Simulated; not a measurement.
# Angle-resolved view of bilayer T-SnO2

Wanted: the bands by layer, the work function or ionisation potential, and valence spectra of bilayer T-SnO2.

Calculated with an electronic-structure code; DFT, PBEsol, plane-wave PAW, default files, scalar-relativistic, in the first sound run; inputs show where later runs differ.

### 1. Set-up

The structure is trigonal, space group R-3m (No. 166). The conventional cell has a = 3.234 Å, b = 3.234 Å, c = 14.402 Å, α = 90.00°, β = 90.00°, γ = 120.00°. Nearest to Sn lie 6 O at 2.13 Å. O has 3 Sn at 2.13 Å nearest. Farther neighbours and most contacts between anions are not listed.

Coordinates:

```cif
data_structure
_symmetry_space_group_name_H-M 'P 1'
_symmetry_Int_Tables_number 1
_cell_length_a 5.1510
_cell_length_b 5.1510
_cell_length_c 5.1510
_cell_angle_alpha 36.594
_cell_angle_beta 36.594
_cell_angle_gamma 36.594
_cell_volume 43.49
loop_
_atom_site_label
_atom_site_type_symbol
_atom_site_fract_x
_atom_site_fract_y
_atom_site_fract_z
_atom_site_occupancy
Sn1 Sn 0.50000 0.50000 0.50000 1
O2 O 0.76283 0.76283 0.76283 1
O3 O 0.23717 0.23717 0.23717 1
```

### 2. The crystal that the slab is cut from

The crystal itself, as given and without relaxation, is the reference for what the surface changes.

The input, input.yaml:

```yaml
crystal:
  lattice:
    - [1.6170930752, 0.9336291223, 4.800592584]
    - [-1.6170930752, 0.9336291223, 4.800592584]
    - [0.0, -1.8672582446, 4.800592584]
  atoms:
    - { symbol: Sn, position: [0.5, 0.5, 0.5] }
    - { symbol: O, position: [0.76283, 0.76283, 0.76283] }
    - { symbol: O, position: [0.23717, 0.23717, 0.23717] }
kpoints:
  mp_grid: { grid: [8, 8, 8] }
scf:
  occupations: { method: fermi_dirac, width: 0.02 }
  n_extra_bands: 4
hamiltonian:
  xc: pbesol
  pseudopotentials: { kind: paw }
output:
  forces: true
  stress: true
```

Run with:

```sh
> dft run input.yaml --threads 2 --pin off --max-ram 4096MiB --backend cpu --events-out ev --progress --plain --runs-dir out
```

Numbers of over 12 decimals in the logs are rounded to 6 here.

What it wrote:

```text
basis.fft_grid_basis auto: the FFT boxes are laid along the combinations [[1, 0, -1], [0, 1, -1], [0, 0, 1]] of the cell's own vectors, 3.234, 3.234 and 5.151 Å long. The dense box has 24×24×36 points. Along the cell's own vectors, as sized, it would have 36×36×36, 2.25 times as many. Of the 12 symmetry operations that the crystal satisfies within crystal.symmetry.tolerance (time reversal apart; of a slab, those that [...]
scf.n_extra_bands = 4 over 13 filled bands (N_el = 26.0): the run solves 17 bands
Engine: dft, x86_64-unknown-linux-gnu
Pseudopotentials: kind: paw
Pseudopotential: Sn, paw, valence charge 14, recommended cutoff 420 eV (normal), Sn.paw
Pseudopotential: O, paw, valence charge 6, recommended cutoff 420 eV (normal), O.paw
Functional definition: PBEsol
  exchange = pbesol_x
  correlation = pbesol_c
Crystal: 3 atoms, lattice volume = 43.487 Å³
Basis set: ecut = 420 eV, 863 PW (Γ), FFT grids on a1−a3, a2−a3, a3, exchange–correlation on 48×48×72 points (8 copies of the dense FFT grid, shifted against one another)
Bands: 17, of which v1, the nominal top of the filled ones, is band 13 counted from 1 (12 counted from 0)
Symmetry: 12 space group operations
Space group: R-3m (ITA 166), of the structure as read, at distance tolerance 3.5e-5 Å
k-points: 65 of 512
Non-local potential: Sn, projectors of the file, l = 0: 2, l = 1: 2, l = 2: 2, l = 3: 2
Non-local potential: O, projectors of the file, l = 0: 2, l = 1: 2, l = 2: 1
PAW form: soft (Blöchl's): semilocal exchange-correlation on the pseudo side does not see the compensation charge
PAW frozen core: Sn, regenerated for the run's functional, and the local potential with it (the file was generated under x = pbe(κ = 0.804, μ = 0.219515), c = pbe(β = 0.066725))
PAW frozen core: O, regenerated for the run's functional, and the local potential with it (the file was generated under x = pbe(κ = 0.804, μ = 0.219515), c = pbe(β = 0.066725))
PAW one-centre angular grid: Sn, 590 points (default); XC on 64 Gauss nodes
PAW one-centre angular grid: O, 110 points (default); XC on 64 Gauss nodes
Initial density: superposition of atomic densities (neutral atoms: chi_scale 0, normalization atom), corrected by the library's trained network
Initial wavefunctions: pseudopotential atomic-orbital guess
Functional: x = pbesol(κ = 0.804, μ = 0.123457), c = pbesol(β = 0.046)
SCF iter   1: F=—  HF=-7071.018885 eV  |F-HF|=—  |Δ(HF+E_count)|=         —  Δρ=1.39e-2  dr2=7.12e-2  ethr=1.77e-3  ⟨swp⟩=6.3  Hψ=6014  notcnv=0
preconditioner: auto → none  [insulator: Δε(μ)=1.753 eV  Ē_g=19.486 eV  σ=0.020 eV  W_gap=1.00  n_scr=14 (ndim 8)  ℏωp=28.7 eV  f_vac=0.168  D(μ)=0.00/eV (n_scr^D=0)  ε∞_Penn≈3.2]
SCF iter   2: F=—  HF=-7071.005146 eV  |F-HF|=—  |Δ(HF+E_count)|=   1.37e-2  Δρ=8.00e-3  dr2=2.18e-2  ethr=2.74e-4  ⟨swp⟩=2.0  Hψ=2348  notcnv=0
SCF iter   3: F=—  HF=-7070.998771 eV  |F-HF|=—  |Δ(HF+E_count)|=   6.38e-3  Δρ=9.49e-4  dr2=2.21e-4  ethr=8.37e-5  ⟨swp⟩=2.1  Hψ=1747  notcnv=0
SCF iter   4: F=—  HF=-7070.998799 eV  |F-HF|=—  |Δ(HF+E_count)|=   2.77e-5  Δρ=2.36e-4  dr2=1.07e-5  ethr=8.51e-7  ⟨swp⟩=2.0  Hψ=1990  notcnv=0
SCF iter   5: F=—  HF=-7070.998807 eV  |F-HF|=—  |Δ(HF+E_count)|=   8.31e-6  Δρ=5.40e-5  dr2=9.74e-7  ethr=4.11e-8  ⟨swp⟩=2.0  Hψ=1880  notcnv=0
SCF iter   6: F=-7070.998807 eV  HF=-7070.998807 eV  |F-HF|=1.06e-8  |Δ(HF+E_count)|=   2.40e-7  Δρ=1.25e-5  dr2=3.76e-8  ethr=3.85e-10  ⟨swp⟩=5.0  Hψ=4296  notcnv=0
SCF 1 converged in 6 iterations: F = -7070.998807 eV  dr2 = 3.76e-8
  greatest PAW one-centre occupation: 0.996 electrons in one spin orbital (limit 2), on the Sn atom at site 0 (counted from 0), in its partial waves of l = 2
SCF converged after 6 iterations
Free energy (F): -7070.998807 eV
Harris-Foulkes:  -7070.998807 eV  (|F-HF|=1.06e-8)
Internal energy: -7070.998807 eV  (E = F + TS)
E sigma→0 (E₀):  -7070.998807 eV
Fermi energy:    6.936199 eV
--- Per-component energies (eV) ---
  E_band       = -135.145266
  E_kinetic    = 536.174086
  E_local      = -1979.019372  (includes V_loc(G=0)·N_el)
  E_nonlocal   = 68.605228
  E_hartree    = 980.053332
  E_xc         = -521.584361
  E_vxc        = -280.306651  (∫ρ·V_xc dr)
  E_paw        = -4379.089723  (= ΣΔE_a)
  E_vpaw       = -440.715935  (= ΣTr[D̂ρ^β])
  E_aug_tail   = 0.004785  (compensation charges beyond the density's cutoff)
  E_ewald      = -1776.498197
  E_core_change = 0.355416  (= ΣΔE_core)
  E_smearing   = -0.000000  (= −TS)
  E_closure    = 0.000000  (closes the sum)
  Σ components = -7070.998807   (vs F -7070.998807, Δ=0.00e0)
--- Forces (eV/Å), atoms counted from 1 ---
  atom   1  Sn     0.00000000     0.00000000     0.00000000
  atom   2  O      0.00000000     0.00000000     0.39431926
  atom   3  O     -0.00000000    -0.00000000    -0.39431926
  max |Σ_I F_I| component: 9.25e-18 eV/Å
--- Stress (GPa, compression-positive) ---
       -5.813771      -0.000000      -0.000000
       -0.000000      -5.813771       0.000000
       -0.000000       0.000000      -3.750540
  P = ⅓ Tr σ = -5.1260 GPa (-51.260 kbar)
```

It took 2.8 s on 2 threads of AMD EPYC 7R43, shared host; peak memory 0.39 GiB; 5.1 s of CPU time.

Numbers from this step:

```yaml
free_energy: -7070.9988 eV
fermi_energy: 6.936 eV
gap_by_band_count: 1.870 eV
symmetry_operations: 12
pressure: -5.126 GPa
```

At this lattice the functional leaves a pressure of -5.1 GPa, which narrows the bands against the functional's own equilibrium.

The run ends at a pressure of -5.13 GPa, with forces up to 0.39 eV/Å.

### 3. Relaxation

System of this step: SnO2. The cell holds 6 atoms: 4 O and 2 Sn. Cell: a = 3.234 Å, b = 3.234 Å, c = 21.831 Å, α = 90.0°, β = 90.0°, γ = 120.0°. It derives from SnO2. How the cell was made: sheets cut from a layered crystal; 2 sheets. Regions: L1, 1 atom (1 O); L2, 1 atom (1 Sn); L3, 1 atom (1 O); mid, 1 atom (1 O); rest, 2 atoms (1 Sn and 1 O). Vacuum lies along c.

The cut or typed positions aren't at rest, and spectra shift with geometry, so the relaxation comes first. A dispersion term is on, which sets the spacing of the sheets.

The input, input.yaml:

```yaml
crystal:
  lattice:
    - [3.23418615, 0.0, 0.0]
    - [-1.617093075, 2.800887367, 0.0]
    - [0.0, 0.0, 21.8313392589]
  atoms:
    - { symbol: O, position: [0.666666667, 0.333333333, 0.656457173] }
    - { symbol: Sn, position: [0.0, 1.0, 0.609947276] }
    - { symbol: O, position: [0.333333333, 0.666666667, 0.56343738] }
    - { symbol: O, position: [0.0, 0.0, 0.43656262] }
    - { symbol: Sn, position: [0.333333333, 0.666666667, 0.390052724] }
    - { symbol: O, position: [0.666666667, 0.333333333, 0.343542827] }
kpoints:
  mp_grid: { grid: [6, 6, 1] }
scf:
  occupations: { method: fermi_dirac, width: 0.02 }
  n_extra_bands: 8
hamiltonian:
  xc: pbesol
  pseudopotentials: { kind: paw }
  dispersion: d3bj
output:
  forces: true
  write_potential: true
  volumetric_format: []
relax:
  f_tol: 0.03
  max_steps: 45
```

What it wrote:

```text
[...]
Crystal: 6 atoms, lattice volume = 197.761 Å³
Basis set: ecut = 420 eV, 3949 PW (Γ), exchange–correlation on 48×48×300 points (8 copies of the dense FFT grid, shifted against one another)
Bands: 34, of which v1, the nominal top of the filled ones, is band 26 counted from 1 (25 counted from 0)
Symmetry: 12 space group operations
[...]
k-points: 7 of 36
[...]
SCF iter   1: F=—  HF=-14142.716036 eV  |F-HF|=—  |Δ(HF+E_count)|=         —  Δρ=9.55e-3  dr2=1.56e-1  ethr=1.77e-3  ⟨swp⟩=10.1  Hψ=1373  notcnv=0
[...]
SCF iter   6: F=-14142.675384 eV  HF=-14142.675380 eV  |F-HF|=4.52e-6  |Δ(HF+E_count)|=   2.86e-5  Δρ=6.01e-5  dr2=3.96e-6  ethr=4.33e-8  ⟨swp⟩=12.7  Hψ=2369  notcnv=0
SCF 1 converged in 6 iterations: F = -14142.675384 eV  dr2 = 3.96e-6
[...]
relax step   1: F+E_penalty+E_count = -14142.67538428 eV  Δ(F+E_penalty+E_count) = +0.000e0 eV  max|allowed force component| = 3.980e-1 eV/Å  Δτ_max = 0.0000 Å  (6 SCF iters, dr2 threshold 2.25e-5 eV, accepted)
[...]
iter 1 solved again at ethr=7.74e-4 eV; its pass at ethr=3.10e-3 eV (dr2=4.03e-1 eV) is discarded
[...]
SCF iter   7: F=-14142.746743 eV  HF=-14142.746742 eV  |F-HF|=1.83e-6  |Δ(HF+E_count)|=   1.24e-5  Δρ=5.03e-5  dr2=2.06e-6  ethr=1.90e-8  ⟨swp⟩=14.1  Hψ=2488  notcnv=0
SCF 2 converged in 7 iterations: F = -14142.746743 eV  dr2 = 2.06e-6
relax step   2: F+E_penalty+E_count = -14142.74674343 eV  Δ(F+E_penalty+E_count) = -7.136e-2 eV  max|allowed force component| = 7.399e-2 eV/Å  Δτ_max = 0.1933 Å  (7 SCF iters, dr2 threshold 9.90e-6 eV, accepted)
[...]
SCF iter  10: F=-14142.775457 eV  HF=-14142.775457 eV  |F-HF|=1.52e-9  |Δ(HF+E_count)|=   6.85e-8  Δρ=1.32e-6  dr2=2.19e-9  ethr=1.92e-10  ⟨swp⟩=11.1  Hψ=1884  notcnv=0
SCF 3 converged in 10 iterations: F = -14142.775457 eV  dr2 = 2.19e-9
relax step   3: F+E_penalty+E_count = -14142.77545665 eV  Δ(F+E_penalty+E_count) = -2.871e-2 eV  max|allowed force component| = 1.337e-1 eV/Å  Δτ_max = 0.1950 Å  (10 SCF iters, accepted)
[...]
relax step   4: F+E_penalty+E_count = -14142.77606901 eV  Δ(F+E_penalty+E_count) = -6.124e-4 eV  max|allowed force component| = 1.232e-1 eV/Å  Δτ_max = 0.0087 Å  (6 SCF iters, dr2 threshold 1.12e-6 eV, accepted)
[...]
relax step   5: F+E_penalty+E_count = -14142.77685888 eV  Δ(F+E_penalty+E_count) = -7.899e-4 eV  max|allowed force component| = 6.552e-3 eV/Å  Δτ_max = 0.0187 Å  (5 SCF iters, dr2 threshold 1.29e-5 eV, accepted)
[...]
SCF iter   4: F=-14142.776859 eV  HF=-14142.776859 eV  |F-HF|=4.38e-8  |Δ(HF+E_count)|=   2.33e-8  Δρ=5.25e-6  dr2=7.29e-8  ethr=1.92e-10  ⟨swp⟩=10.4  Hψ=1788  notcnv=0
SCF 6 converged in 4 iterations: F = -14142.776859 eV  dr2 = 7.29e-8
relax step   6: F+E_penalty+E_count = -14142.77685928 eV  Δ(F+E_penalty+E_count) = -4.024e-7 eV  max|allowed force component| = 5.914e-3 eV/Å  Δτ_max = 0.0000 Å  (4 SCF iters, accepted)
NSCF: frozen V_eff on 7 k-points
the band table was solved once a step of the walk had ended and its energy, with any forces and stress, was formed, with the checks that follow a solve (1666 applications of the Hamiltonian). They found nothing against the state; the energy, forces and stress were not computed again (output.eigenvalues in the input reference)
WARN: The output density's exchange-correlation potential varies sharply where the density is thin. Do not read a vacuum level from v_tot or v_xc, or from such a field of the output density. On a cell that repeats whose density bears no net charge and no dipole along the vacuum's axis use v_es (v_loc + v_h of the components); under efield.dipole_correction with no amplitude use v_es + v_field, which holds any externa [...]
SCF converged after 4 iterations
Free energy (F): -14142.776859 eV
[...]
Internal energy: -14142.776859 eV  (E = F + TS)
E sigma→0 (E₀):  -14142.776859 eV
Fermi energy:    -0.842553 eV
[...]
--- Forces (eV/Å), atoms counted from 1 ---
  atom   1  O     -0.00000000    -0.00000000     0.00164787
  atom   2  Sn    -0.00000000     0.00000000    -0.00591426
  atom   3  O      0.00000000     0.00000000    -0.00066550
  atom   4  O     -0.00000000    -0.00000000     0.00066550
  atom   5  Sn     0.00000000    -0.00000000     0.00591426
  atom   6  O      0.00000000     0.00000000    -0.00164787
  max |Σ_I F_I| component: 2.30e-17 eV/Å
--- Band table (eV; the first three rows and the last of 7) ---
  k-point 0: bands = [... 22 lower, -2.9335, -2.8635, -2.8635, -2.2320, 0.1893, 1.2866, 3.6340, 3.8563, ... 4 higher]
  k-point 1: bands = [... 22 lower, -2.7248, -2.5833, -2.4641, -1.9878, 1.4928, 2.0835, 4.4628, 4.6383, ... 4 higher]
  k-point 2: bands = [... 22 lower, -2.6186, -2.4039, -2.4014, -1.9925, 3.0254, 3.2012, 4.9074, 5.6249, ... 4 higher]
  k-point 6: bands = [... 22 lower, -2.3072, -2.2498, -2.2498, -2.0551, 4.2326, 4.2326, 7.5873, 7.5873, ... 4 higher]
--- Relaxed structure (6 steps of the walk, 6 accepted, 0 SCFs on fresh bases) ---
  F+E_penalty+E_count = -14142.77685928 eV   max|allowed force component| = 5.914e-3 eV/Å
  atoms:
    - { symbol: O, position: [0.666667, 0.333333, 0.639310] }
    - { symbol: Sn, position: [5.551115123125783e-17, 1.0, 0.594190] }
    - { symbol: O, position: [0.333333, 0.666667, 0.549845] }
    - { symbol: O, position: [1.0186189595222154e-17, 0, 0.450155] }
    - { symbol: Sn, position: [0.333333, 0.666667, 0.405810] }
    - { symbol: O, position: [0.666667, 0.333333, 0.360690] }
```

Run time: 18 s. Hardware: 2 threads; peak memory 0.51 GiB.

The steps of the relaxation:

```csv
step,energy less that of the first step (eV),largest force component (eV/Å)
1,0.0000,0.3980
2,-0.0714,0.0740
3,-0.1001,0.1337
4,-0.1007,0.1232
5,-0.1015,0.0066
6,-0.1015,0.0059
```

Forces are held to the 12 operations that the run works with; a distortion that breaks them can't arise in this run.

The atoms that moved most (Å):

```csv
atom,dx,dy,dz,length
O6,0.000,0.000,0.374,0.374
O1,0.000,0.000,-0.374,0.374
Sn2,0.000,0.000,-0.344,0.344
Sn5,0.000,0.000,0.344,0.344
O3,0.000,0.000,-0.297,0.297
O4,0.000,0.000,0.297,0.297
```

Final coordinates:

```xyz
6
Lattice="3.2342 0.0000 0.0000 -1.6171 2.8009 0.0000 0.0000 0.0000 21.8313" Properties=species:S:1:pos:R:3
O     1.6171    0.9336   13.9570
Sn   -1.6171    2.8009   12.9720
O     0.0000    1.8673   12.0039
O     0.0000    0.0000    9.8275
Sn    0.0000    1.8673    8.8594
O     1.6171    0.9336    7.8743
```

A gap read on the k-mesh alone can miss the band edges.

Numbers from this step:

| Property | Result |
| --- | --- |
| free energy | -14142.7769 eV |
| Fermi energy | -0.8426 eV |
| gap on the k-mesh | 2.110 eV |
| ionisation potential, upper face | 8.154 eV |
| upper vacuum level less the lowest empty level (Kohn–Sham affinity) | 6.043 eV |
| ionisation potential, lower face | 8.154 eV |

The relaxation ends 17 meV an atom lower, with a largest force component of 0.0059 eV/Å.

### 4. Layer-resolved bands, DOS and potential

This is the main run. States are solved along the surface zone's path and weighed by where they lie along the normal, since photoemission sees the top layers.

The input, input.yaml:

```yaml
crystal:
  lattice:
    - [3.2341861503, 0.0, 0.0]
    - [-1.6170930752, 2.8008873667, 0.0]
    - [0.0, 0.0, 21.8313392589]
  atoms:
    - { symbol: O, position: [0.6666666667, 0.3333333333, 0.6393103293] }
    - { symbol: Sn, position: [0.0, 1.0, 0.5941898552] }
    - { symbol: O, position: [0.3333333333, 0.6666666667, 0.5498452926] }
    - { symbol: O, position: [0.0, 0.0, 0.4501547074] }
    - { symbol: Sn, position: [0.3333333333, 0.6666666667, 0.4058101448] }
    - { symbol: O, position: [0.6666666667, 0.3333333333, 0.3606896707] }
kpoints:
  mp_grid: { grid: [12, 12, 1] }
scf:
  occupations: { method: fermi_dirac, width: 0.02 }
  n_extra_bands: 8
hamiltonian:
  xc: pbesol
  pseudopotentials: { kind: paw }
output:
  forces: true
  write_potential: true
  volumetric_format: []
  efg: { contact_densities: true }
  dos:
    projected: true
    de: 0.05
    e_range: [-30, 12]
    method: { smearing: { sigma: 0.12, scheme: gaussian } }
  eigenstates:
    kpoints:
      - [0.33333333, 0.33333333, 0.0]
      - [0.31666667, 0.31666667, 0.0]
      - [0.3, 0.3, 0.0]
      - [0.28333333, 0.28333333, 0.0]
      - [0.26666667, 0.26666667, 0.0]
      - [0.25, 0.25, 0.0]
      # [... 40 more points ...]
      - [0.36666667, 0.26666667, 0.0]
      - [0.35, 0.3, 0.0]
    e_range: [-8.0, 6.0]
    unfold:
      supercell_matrix: [[1, 0, 0], [0, 1, 0], [0, 0, 1]]
      layers: { axis: 3, edges: [0.16032, 0.421771, 0.578229, 0.578687, 0.83968] }
```

What it wrote:

```text
[...]
Sn: output.efg is read without spin–orbit coupling, which moves field gradients at and beside such atoms by some per cent and up to a factor of two; PAW files take it under magnetization.noncollinear and magnetization.spin_orbit
[...]
Crystal: 6 atoms, lattice volume = 197.761 Å³
Basis set: ecut = 420 eV, 3949 PW (Γ), exchange–correlation on 48×48×300 points (8 copies of the dense FFT grid, shifted against one another)
Bands: 34, of which v1, the nominal top of the filled ones, is band 26 counted from 1 (25 counted from 0)
Symmetry: 12 space group operations
[...]
k-points: 19 of 144
[...]
SCF iter   1: F=—  HF=-14142.040638 eV  |F-HF|=—  |Δ(HF+E_count)|=         —  Δρ=1.02e-2  dr2=1.77e-1  ethr=1.77e-3  ⟨swp⟩=9.7  Hψ=3600  notcnv=0
[...]
SCF iter   9: F=-14141.993226 eV  HF=-14141.993226 eV  |F-HF|=5.22e-9  |Δ(HF+E_count)|=   6.92e-8  Δρ=1.46e-6  dr2=6.56e-9  ethr=1.92e-10  ⟨swp⟩=21.3  Hψ=6502  notcnv=0
SCF 1 converged in 9 iterations: F = -14141.993226 eV  dr2 = 6.56e-9
[...]
SCF converged after 9 iterations
Free energy (F): -14141.993226 eV
[...]
Internal energy: -14141.993226 eV  (E = F + TS)
E sigma→0 (E₀):  -14141.993226 eV
Fermi energy:    -0.832306 eV
[...]
--- Forces (eV/Å), atoms counted from 1 ---
  atom   1  O      0.00000000    -0.00000000     0.02089210
  atom   2  Sn     0.00000000     0.00000000     0.06758953
  atom   3  O     -0.00000000     0.00000000     0.01081832
  atom   4  O      0.00000000    -0.00000000    -0.01081832
  atom   5  Sn    -0.00000000    -0.00000000    -0.06758953
  atom   6  O     -0.00000000     0.00000000    -0.02089210
  max |Σ_I F_I| component: 9.18e-18 eV/Å
--- PAW observables at the nuclei: V_zz in 10²¹ V/m², potentials from the cell's mean, atoms counted from 1 ---
  atom   1  O  V_zz =    -7.296395   η = 0.0000   by run symmetry: allowed
            electrostatic potential = -614.361028 V   contact ρ = 2145.499096 e/Å³
  atom   2  Sn V_zz =   +14.082748   η = 0.0000   by run symmetry: allowed
            electrostatic potential = -8161.734371 V   contact ρ = 1234469.870523 e/Å³
  atom   3  O  V_zz =    -6.639580   η = 0.0000   by run symmetry: allowed
            electrostatic potential = -614.324584 V   contact ρ = 2145.525531 e/Å³
  atom   4  O  V_zz =    -6.639580   η = 0.0000   by run symmetry: allowed
            electrostatic potential = -614.324584 V   contact ρ = 2145.525531 e/Å³
  atom   5  Sn V_zz =   +14.082748   η = 0.0000   by run symmetry: allowed
            electrostatic potential = -8161.734371 V   contact ρ = 1234469.870523 e/Å³
  atom   6  O  V_zz =    -7.296395   η = 0.0000   by run symmetry: allowed
            electrostatic potential = -614.361028 V   contact ρ = 2145.499096 e/Å³
--- Band table (eV; the first three rows and the last of 19) ---
  k-point 0: bands = [... 22 lower, -2.9345, -2.8646, -2.8646, -2.2328, 0.1886, 1.2858, 3.6332, 3.8556, ... 4 higher]
  k-point 1: bands = [... 22 lower, -2.8423, -2.7420, -2.6507, -2.1014, 0.5993, 1.5134, 3.8910, 4.0798, ... 4 higher]
  k-point 2: bands = [... 22 lower, -2.7258, -2.5844, -2.4651, -1.9887, 1.4920, 2.0827, 4.4620, 4.6375, ... 4 higher]
  k-point 18: bands = [... 22 lower, -2.3079, -2.2509, -2.2509, -2.0559, 4.2316, 4.2316, 7.5865, 7.5865, ... 4 higher]
```

Wall time 27 s (2 threads); peak memory 0.58 GiB.

Numbers from this step:

- free energy: -14141.9932 eV
- Fermi energy: -0.8323 eV
- gap on the k-mesh: 2.111 eV
- zero of energy: valence-band maximum
- share of occupied states in no projected shell: 0.005 of the occupied states in the window
- ionisation potential, upper face: 8.155 eV
- upper vacuum level less the lowest empty level (Kohn–Sham affinity): 6.045 eV
- ionisation potential, lower face: 8.155 eV

(Continued in part 2 of 3.)

[Logs are printed without paths, hosts, clocks, repeated set-up lines and the standing remarks that a program may print on its own settings, such as how far it seeks lower states.]

[Hosts, paths, dates, database ids (printed as entryN), source tags and the programs' standing remarks are cut or masked in the printed files.]

[Maps of the electrostatic potential energy from the program leave out the sawtooth potential of an applied field or a dipole correction, so their vacuum need not be flat; work functions include it.]
